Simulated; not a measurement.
**GdRuC2: which magnetic order is lowest**

Wanted: the moments of GdRuC2 and the energy of each order that was tried.

Program: an electronic-structure code. Level of theory: PBEsol with U = 6 eV on Gd f; plane-wave spin-polarised DFT, collinear, default PAW files, self-consistent single point. Results are calculated unless marked as measured.

### 1. Set-up

It takes space group Cmcm (No. 63, orthorhombic). Conventional cell: a = 4.367 Å, b = 9.302 Å, c = 5.200 Å, α = 90.00°, β = 90.00°, γ = 90.00°. Gd has 8 C at 2.59 to 2.84 Å nearest. Nearest to Ru lie 4 C at 2.13 Å. C has 1 C at 1.37 Å and 2 Ru at 2.13 Å and 4 Gd at 2.59 to 2.84 Å nearest. Farther neighbours are not listed.

As a file:

```cif
data_structure
_symmetry_space_group_name_H-M 'Cmcm'
_symmetry_Int_Tables_number 63
_cell_length_a 4.3673
_cell_length_b 9.3024
_cell_length_c 5.1995
_cell_angle_alpha 90.000
_cell_angle_beta 90.000
_cell_angle_gamma 90.000
_cell_volume 211.24
loop_
_atom_site_label
_atom_site_type_symbol
_atom_site_symmetry_multiplicity
_atom_site_Wyckoff_symbol
_atom_site_fract_x
_atom_site_fract_y
_atom_site_fract_z
_atom_site_occupancy
Gd1 Gd 4 c 0.50000 0.31703 0.75000 1
Ru1 Ru 4 b 0.50000 0.00000 0.50000 1
C1 C 8 g 0.34293 0.41499 0.25000 1
```

### 2. Order 1, typed as ferro ++

The first start has every moment pointing the same way.

Input file input.yaml:

```yaml
crystal:
  lattice:
    - [2.1836742758, -4.65120197, 0.0]
    - [2.1836742758, 4.65120197, 0.0]
    - [0.0, 0.0, 5.1995430859]
  atoms:
    - { symbol: Gd, position: [0.1829743, 0.8170257, 0.25], spin: 7.0 }
    - { symbol: Gd, position: [0.8170257, 0.1829743, 0.75], spin: 7.0 }
    - { symbol: Ru, position: [0.5, 0.5, 0.0] }
    - { symbol: Ru, position: [0.5, 0.5, 0.5] }
    - { symbol: C, position: [0.92793297, 0.75792207, 0.75] }
    - { symbol: C, position: [0.75792207, 0.92793297, 0.25] }
    - { symbol: C, position: [0.07206703, 0.24207793, 0.25] }
    - { symbol: C, position: [0.24207793, 0.07206703, 0.75] }
magnetization:
  spin_polarized: true
kpoints:
  mp_grid: { grid: [10, 10, 8] }
hamiltonian:
  xc: pbesol
  hubbard:
    sites: [{ species: Gd, l: f, u_eff: 6.0 }]
    projectors: ortho-atomic
scf:
  occupations: { method: fermi_dirac, width: 0.05 }
  lower_state_search: "off"
checkpoint:
  write: ground.run
  compress: false
  write_wavefunctions: false
  write_every: 100000
```

On the command line:

```sh
$ dft run input.yaml --threads 4 --pin off --max-ram 8192MiB --backend cpu --events-out ev --progress --plain --runs-dir out
```

Numbers of over 12 decimals in the logs are rounded to 6 here.

Output:

```text
Engine: dft, x86_64-unknown-linux-gnu
Pseudopotentials: kind: paw
Pseudopotential: Gd, paw, valence charge 18, recommended cutoff 420 eV (normal), Gd.paw
Pseudopotential: Ru, paw, valence charge 16, recommended cutoff 420 eV (normal), Ru.paw
Pseudopotential: C, paw, valence charge 4, recommended cutoff 420 eV (normal), C.paw
Functional definition: PBEsol
  exchange = pbesol_x
  correlation = pbesol_c
Crystal: 8 atoms, lattice volume = 105.621 Å³
Basis set: ecut = 420 eV, 2061 PW (Γ)
Bands: 59, of which v1, the nominal top of the filled ones, is band 42 counted from 1 (41 counted from 0)
Symmetry: 8 space group operations
Space group: Cmcm (ITA 63), of the structure as read, at distance tolerance 4.7e-5 Å
Magnetic group: BNS 63.457 (UNI 555), of the structure as read, at distance tolerance 4.7e-5 Å
k-points: 155 of 800
Non-local potential: Gd, projectors of the file, l = 0: 3, l = 1: 2, l = 2: 2, l = 3: 3
Non-local potential: Ru, projectors of the file, l = 0: 3, l = 1: 2, l = 2: 2, l = 3: 1
Non-local potential: C, projectors of the file, l = 0: 2, l = 1: 2, l = 2: 1
PAW form: soft (Blöchl's): semilocal exchange-correlation on the pseudo side does not see the compensation charge
PAW frozen core: Gd, regenerated for the run's functional, and the local potential with it (the file was generated under x = pbe(κ = 0.804, μ = 0.219515), c = pbe(β = 0.066725))
PAW frozen core: Ru, regenerated for the run's functional, and the local potential with it (the file was generated under x = pbe(κ = 0.804, μ = 0.219515), c = pbe(β = 0.066725))
PAW frozen core: C, regenerated for the run's functional, and the local potential with it (the file was generated under x = pbe(κ = 0.804, μ = 0.219515), c = pbe(β = 0.066725))
PAW one-centre angular grid: Gd, 590 points (default); XC on 64 Gauss nodes
PAW one-centre angular grid: Ru, 590 points (default); XC on 64 Gauss nodes
PAW one-centre angular grid: C, 110 points (default); XC on 64 Gauss nodes
Initial density: superposition of atomic densities (chi_scale 0.1, normalization cell, long waves kept (reshape's long-wave potential 0.01 eV rms))
Starting moments: Σ|m| = 14 μB on 2 of 8 sites
Initial wavefunctions: pseudopotential atomic-orbital guess
Functional: x = pbesol(κ = 0.804, μ = 0.123457), c = pbesol(β = 0.046)
SCF iter   1: F=—  HF=-31082.455761 eV  |F-HF|=—  |Δ(HF+E_count)|=         —  Δρ=2.27e-1 (↑2.26e-1 ↓2.27e-1)  dr2=9.85e1  dr2_m=3.82e1  M=14.368 μB ∫|m|=15.056 μB  β_m=1.00  ethr=3.10e-3  ⟨swp⟩=6.1  Hψ=60754  notcnv=0  defer=9
preconditioner: auto → Kerker (q_TF=auto, 2.626 Å⁻¹)  [metal: Δε(μ)=0.001 eV  Ē_g=11.336 eV  σ=0.050 eV  W_gap=0.00  n_scr=26 (ndim 8)  ℏωp=28.9 eV  f_vac=0.000  D(μ)=5.87/eV (n_scr^D=58)]
spin=Collinear: Kerker preconditioning applied to the charge; magnetization (m = ρ↑ − ρ↓) channel mixes plain (no charge-response kernel on spin).
SCF iter   2: F=—  HF=-31065.054382 eV  |F-HF|=—  |Δ(HF+E_count)|=    1.74e1  Δρ=5.26e-2 (↑3.63e-2 ↓5.26e-2)  dr2=5.97e0  dr2_m=7.38e-1  M=14.172 μB ∫|m|=14.796 μB  β_m=1.00  ethr=3.10e-3  ⟨swp⟩=3.8  Hψ=44918  notcnv=0  defer=760
SCF iter   3: F=—  HF=-31069.830764 eV  |F-HF|=—  |Δ(HF+E_count)|=    4.78e0  Δρ=1.88e-2 (↑1.78e-2 ↓1.88e-2)  dr2=5.89e-1  dr2_m=8.13e-3  M=14.247 μB ∫|m|=14.688 μB  β_m=1.00  ethr=3.10e-3  ⟨swp⟩=2.7  Hψ=35982  notcnv=0  defer=1317
SCF iter   4: F=—  HF=-31073.627580 eV  |F-HF|=—  |Δ(HF+E_count)|=    3.80e0  Δρ=1.05e-2 (↑1.05e-2 ↓9.66e-3)  dr2=2.00e-1  dr2_m=1.64e-3  M=14.212 μB ∫|m|=14.671 μB  β_m=0.30  ethr=7.01e-4  ⟨swp⟩=2.5  Hψ=34581  notcnv=0  defer=1317
Mixer restart at iter 4: flushing history
spin-set hold released at iteration 4 (site moments contracting): the magnetisation degrees of freedom join the quasi-Newton model from the next iteration; the mixer history was flushed
SCF iter   5: F=—  HF=-31075.412012 eV  |F-HF|=—  |Δ(HF+E_count)|=    1.78e0  Δρ=7.99e-3 (↑7.99e-3 ↓7.28e-3)  dr2=1.00e-1  dr2_m=3.06e-3  M=14.202 μB ∫|m|=14.666 μB  β_m=0.65  ethr=2.38e-4  ⟨swp⟩=2.8  Hψ=36036  notcnv=0  defer=1330
SCF iter   6: F=—  HF=-31077.154240 eV  |F-HF|=—  |Δ(HF+E_count)|=    1.74e0  Δρ=8.08e-3 (↑8.08e-3 ↓6.86e-3)  dr2=3.23e-1  dr2_m=2.44e-3  M=14.129 μB ∫|m|=14.678 μB  β_m=0.52  ethr=1.19e-4  ⟨swp⟩=3.2  Hψ=40552  notcnv=0  defer=1333
SCF iter   7: F=—  HF=-31077.121395 eV  |F-HF|=—  |Δ(HF+E_count)|=   3.28e-2  Δρ=2.02e-3 (↑2.02e-3 ↓1.42e-3)  dr2=6.31e-3  dr2_m=1.77e-3  M=14.131 μB ∫|m|=14.682 μB  β_m=0.74  ethr=1.19e-4  ⟨swp⟩=2.1  Hψ=27729  notcnv=0  defer=1333
SCF iter   8: F=—  HF=-31077.121158 eV  |F-HF|=—  |Δ(HF+E_count)|=   2.37e-4  Δρ=8.94e-4 (↑8.10e-4 ↓8.94e-4)  dr2=1.41e-3  dr2_m=4.89e-4  M=14.105 μB ∫|m|=14.709 μB  β_m=0.87  ethr=7.51e-6  ⟨swp⟩=2.0  Hψ=27402  notcnv=0  defer=1333
SCF iter   9: F=—  HF=-31077.121493 eV  |F-HF|=—  |Δ(HF+E_count)|=   3.35e-4  Δρ=6.28e-4 (↑5.76e-4 ↓6.28e-4)  dr2=1.90e-4  dr2_m=3.24e-4  M=14.065 μB ∫|m|=14.747 μB  β_m=0.93  ethr=1.67e-6  ⟨swp⟩=2.2  Hψ=28385  notcnv=0  defer=1333
SCF iter  10: F=—  HF=-31077.121643 eV  |F-HF|=—  |Δ(HF+E_count)|=   1.50e-4  Δρ=5.76e-4 (↑5.76e-4 ↓4.75e-4)  dr2=7.18e-5  dr2_m=2.52e-4  M=14.042 μB ∫|m|=14.771 μB  β_m=0.97  ethr=2.26e-7  ⟨swp⟩=2.1  Hψ=32565  notcnv=0  defer=1333
SCF iter  11: F=—  HF=-31077.122016 eV  |F-HF|=—  |Δ(HF+E_count)|=   3.73e-4  Δρ=3.55e-4 (↑3.55e-4 ↓2.12e-4)  dr2=5.54e-5  dr2_m=7.52e-5  M=13.993 μB ∫|m|=14.819 μB  β_m=0.98  ethr=8.55e-8  ⟨swp⟩=2.6  Hψ=31675  notcnv=0  defer=1337
SCF iter  12: F=—  HF=-31077.122114 eV  |F-HF|=—  |Δ(HF+E_count)|=   9.79e-5  Δρ=7.53e-5 (↑7.53e-5 ↓3.48e-5)  dr2=1.28e-5  dr2_m=9.81e-7  M=13.959 μB ∫|m|=14.854 μB  β_m=0.99  ethr=6.60e-8  ⟨swp⟩=2.4  Hψ=30579  notcnv=0  defer=1337
SCF iter  13: F=—  HF=-31077.122114 eV  |F-HF|=—  |Δ(HF+E_count)|=   6.13e-7  Δρ=1.54e-5 (↑1.54e-5 ↓1.11e-5)  dr2=1.28e-6  dr2_m=1.79e-8  M=13.956 μB ∫|m|=14.857 μB  β_m=1.00  ethr=1.52e-8  ⟨swp⟩=2.0  Hψ=25279  notcnv=0  defer=1337
SCF iter  14: F=-31077.122114 eV  HF=-31077.122114 eV  |F-HF|=4.46e-8  |Δ(HF+E_count)|=   2.90e-8  Δρ=3.55e-6 (↑3.50e-6 ↓3.55e-6)  dr2=4.84e-8  dr2_m=1.40e-9  M=13.956 μB ∫|m|=14.857 μB  ethr=1.19e-10  ⟨swp⟩=2.3  Hψ=54257  notcnv=0
SCF 1 converged in 14 iterations: F = -31077.122114 eV  dr2 = 4.84e-8
  greatest PAW one-centre occupation: 0.999 electrons in one spin orbital (limit 2), on the Ru atom at site 3 (counted from 0), in its partial waves of l = 0
SCF converged after 14 iterations
Magnetization: 13.9558 μB (48.9779 up, 35.0221 down)
Absolute magnetization: 14.8571 μB (∫|ρ↑−ρ↓|, with the PAW one-centre terms)
Spin contamination: 0.3033 ħ² per cell (⟨S²⟩ above its minimum at these occupations)
Per-site moments (μB) at R_I (Å): [(6.975484, 1.066527), (6.975484, 1.066527), (-0.155707, 0.880671), (-0.155707, 0.880671), (-0.00858189, 0.565942), (-0.00858189, 0.565942), (-0.00858189, 0.565942), (-0.00858189, 0.565942)]
Free energy (F): -31077.122114 eV
Harris-Foulkes:  -31077.122114 eV  (|F-HF|=4.46e-8)
Internal energy: -31077.081404 eV  (E = F + TS)
E sigma→0 (E₀):  -31077.101759 eV
Entropy (-TS):   -0.040710 eV (-5.089 meV/atom)
Fermi energy:    16.263692 eV
--- Per-component energies (eV) ---
  E_band       = -151.812923
  E_kinetic    = 2196.828632
  E_local      = -7287.759105  (includes V_loc(G=0)·N_el)
  E_nonlocal   = 1373.258812
  E_hartree    = 2754.709255
  E_xc         = -1037.239572
  E_vxc        = -1224.988264  (∫ρ·V_xc dr)
  E_hubbard    = 0.307933  (on-site DFT+U / exact-exchange correction)
  E_vhub       = -41.597969  (the Hubbard potential's part of the band-sum identity)
  E_paw        = -19868.865797  (= ΣΔE_a)
  E_vpaw       = -676.984806  (= ΣTr[D̂ρ^β])
  E_aug_tail   = -0.000380  (compensation charges beyond the density's cutoff)
  E_ewald      = -9210.234518
  E_core_change = 1.913336  (= ΣΔE_core)
  E_smearing   = -0.040710  (= −TS)
  E_closure    = -0.000000  (closes the sum)
  Σ components = -31077.122114   (vs F -31077.122114, Δ=0.00e0)
Occupation matrices written to <dir>
```

The job ended after 32 s (4 threads of Intel Xeon at 2.60GHz (Ice Lake), shared host; peak memory 1.8 GiB).

In the SCF lines HF is the Harris–Foulkes energy and dr2 the Hartree energy of the density residual, in eV; the loop may stop once dr2 is under the threshold and the program's other checks hold. Hψ counts applications of the Hamiltonian.

Site moment by atom:

```tsv
atom	site moment (μB)
Gd1	6.98
Gd2	6.98
Ru3	-0.16
Ru4	-0.16
C5	-0.01
C6	-0.01
C7	-0.01
C8	-0.01
```

The run ends ferromagnetic, with moments up to 6.98 μB.

### 3. Order 2, typed as antiferro +−

Opposed moments come next; the k mesh has the same density, so that energies compare.

input.yaml: that of step 2 with these lines changed.

```diff
@@ -7,3 +7,3 @@
     - { symbol: Gd, position: [0.1829743, 0.8170257, 0.25], spin: 7.0 }
-    - { symbol: Gd, position: [0.8170257, 0.1829743, 0.75], spin: 7.0 }
+    - { symbol: Gd, position: [0.8170257, 0.1829743, 0.75], spin: -7.0 }
     - { symbol: Ru, position: [0.5, 0.5, 0.0] }
```

Output:

```text
[...]
Crystal: 8 atoms, lattice volume = 105.621 Å³
Basis set: ecut = 420 eV, 2061 PW (Γ)
Bands: 59, of which v1, the nominal top of the filled ones, is band 42 counted from 1 (41 counted from 0)
Symmetry: 4 space group operations
[...]
k-points: 155 of 800 (time reversal used)
[...]
Starting moments: Σ|m| = 14 μB on 2 of 8 sites
Starting magnetic order: antiferromagnet; an inversion exchanges its spin sublattices: spin-degenerate at every k-point
[...]
SCF iter   1: F=—  HF=-31082.755297 eV  |F-HF|=—  |Δ(HF+E_count)|=         —  Δρ=2.26e-1 (↑2.26e-1 ↓2.26e-1)  dr2=1.00e2  dr2_m=3.77e1  M=-0.000 μB ∫|m|=14.759 μB  β_m=1.00  ethr=3.10e-3  ⟨swp⟩=6.1  Hψ=61987  notcnv=0  defer=14
[...]
SCF iter  13: F=-31077.105392 eV  HF=-31077.105392 eV  |F-HF|=5.96e-9  |Δ(HF+E_count)|=   6.23e-9  Δρ=1.87e-6 (↑1.87e-6 ↓1.86e-6)  dr2=1.23e-8  dr2_m=1.70e-10  M=0.000 μB ∫|m|=14.330 μB  ethr=1.19e-10  ⟨swp⟩=3.3  Hψ=41548  notcnv=0
SCF 1 converged in 13 iterations: F = -31077.105392 eV  dr2 = 1.23e-8
[...]
SCF converged after 13 iterations
Magnetization: 0.0000 μB (42.0000 up, 42.0000 down)
Absolute magnetization: 14.3308 μB (∫|ρ↑−ρ↓|, with the PAW one-centre terms)
[...]
Per-site moments (μB) at R_I (Å): [(6.962269, 1.066527), (-6.962269, 1.066527), (4.426516216838736e-6, 0.880671), (4.426516216503364e-6, 0.880671), (-0.000422351, 0.565942), (0.000422426, 0.565942), (0.000422426, 0.565942), (-0.000422351, 0.565942)]
Free energy (F): -31077.105392 eV
[...]
Internal energy: -31077.058932 eV  (E = F + TS)
E sigma→0 (E₀):  -31077.082162 eV
Entropy (-TS):   -0.046460 eV (-5.807 meV/atom)
Fermi energy:    16.258341 eV
[...]
Occupation matrices written to <dir>
```

Wall time 54 s (4 threads); peak memory 1.8 GiB.

Site moment by atom:

```tsv
atom	site moment (μB)
Gd1	6.96
Gd2	-6.96
Ru3	0.00
Ru4	0.00
C5	0.00
C6	0.00
C7	0.00
C8	0.00
```

The run ends antiferromagnetic, with moments up to 6.96 μB, 2.09 meV an atom above the first run in free energy.

### 4. Order 3, typed as antiferro q=(1/2,1/2,0) +−−+

Wavevectors q are in fractions of the reciprocal vectors of the first cell as typed.

The cell is doubled to 16 atoms to hold this order.

input.yaml, the sections that differ from step 3:

```yaml
crystal:
  lattice:
    - [4.3673485516, -9.30240394, 0.0]
    - [4.3673485516, 0.0, 0.0]
    - [0.0, 0.0, 5.1995430859]
  atoms:
    - { symbol: Gd, position: [0.6829743, 0.8170257, 0.25], spin: 7.0 }
    - { symbol: Gd, position: [0.1829743, 0.8170257, 0.25], spin: -7.0 }
    - { symbol: Gd, position: [0.3170257, 0.1829743, 0.75], spin: -7.0 }
    - { symbol: Gd, position: [0.8170257, 0.1829743, 0.75], spin: 7.0 }
    - { symbol: Ru, position: [0.0, 0.5, 0.0] }
    - { symbol: Ru, position: [0.5, 0.5, 0.0] }
    - { symbol: Ru, position: [0.0, 0.5, 0.5] }
    - { symbol: Ru, position: [0.5, 0.5, 0.5] }
    - { symbol: C, position: [0.08500545, 0.75792207, 0.75] }
    - { symbol: C, position: [0.58500545, 0.75792207, 0.75] }
    - { symbol: C, position: [0.91499455, 0.92793297, 0.25] }
    - { symbol: C, position: [0.41499455, 0.92793297, 0.25] }
    - { symbol: C, position: [0.91499455, 0.24207793, 0.25] }
    - { symbol: C, position: [0.41499455, 0.24207793, 0.25] }
    - { symbol: C, position: [0.08500545, 0.07206703, 0.75] }
    - { symbol: C, position: [0.58500545, 0.07206703, 0.75] }
kpoints:
  mp_grid: { grid: [5, 10, 8] }
# magnetization, hamiltonian, scf, checkpoint: as in step 3
```

Output:

```text
[...]
Crystal: 16 atoms, lattice volume = 211.241 Å³
Basis set: ecut = 420 eV, 4133 PW (Γ)
Bands: 118, of which v1, the nominal top of the filled ones, is band 84 counted from 1 (83 counted from 0)
Symmetry: 8 space group operations
[...]
k-points: 90 of 400
[...]
Starting moments: Σ|m| = 28 μB on 4 of 16 sites
[...]
Free energy (F): -62154.217156 eV
[...]
Internal energy: -62154.123379 eV  (E = F + TS)
E sigma→0 (E₀):  -62154.170268 eV
Entropy (-TS):   -0.093777 eV (-5.861 meV/atom)
Fermi energy:    16.258764 eV
[...]
Occupation matrices written to <dir>
[key lines of the parts left out:]
SCF converged after 13 iterations
Magnetization: 0.0000 μB (84.0000 up, 84.0000 down)
```

Wall time 43 s (4 threads); peak memory 3.6 GiB.

Site moment by atom:

```tsv
atom	site moment (μB)
Gd1	6.96
Gd2	-6.96
Gd3	-6.96
Gd4	6.96
Ru5	0.00
Ru6	0.00
Ru7	0.00
Ru8	0.00
C9	0.01
C10	-0.01
C11	-0.01
C12	0.01
C13	-0.01
C14	0.01
C15	0.01
C16	-0.01
```

The run ends antiferromagnetic, with moments up to 6.96 μB, 1.69 meV an atom above the first run in free energy.

(Part 1 of 2 ends here.)

[Logs and program files are shortened in this print: banners, set-up blocks, solver, clock and traceback lines can be left out without a mark of their own.]

[Logs are printed without paths, hosts, clocks, repeated set-up lines and the standing remarks that a program may print on its own settings, such as how far it seeks lower states.]

[Hosts, paths, dates, database ids (printed as entryN), source tags and the programs' standing remarks are cut or masked in the printed files.]

[Where a cell is said to come from a database of computed structures, the database is the Materials Project.]
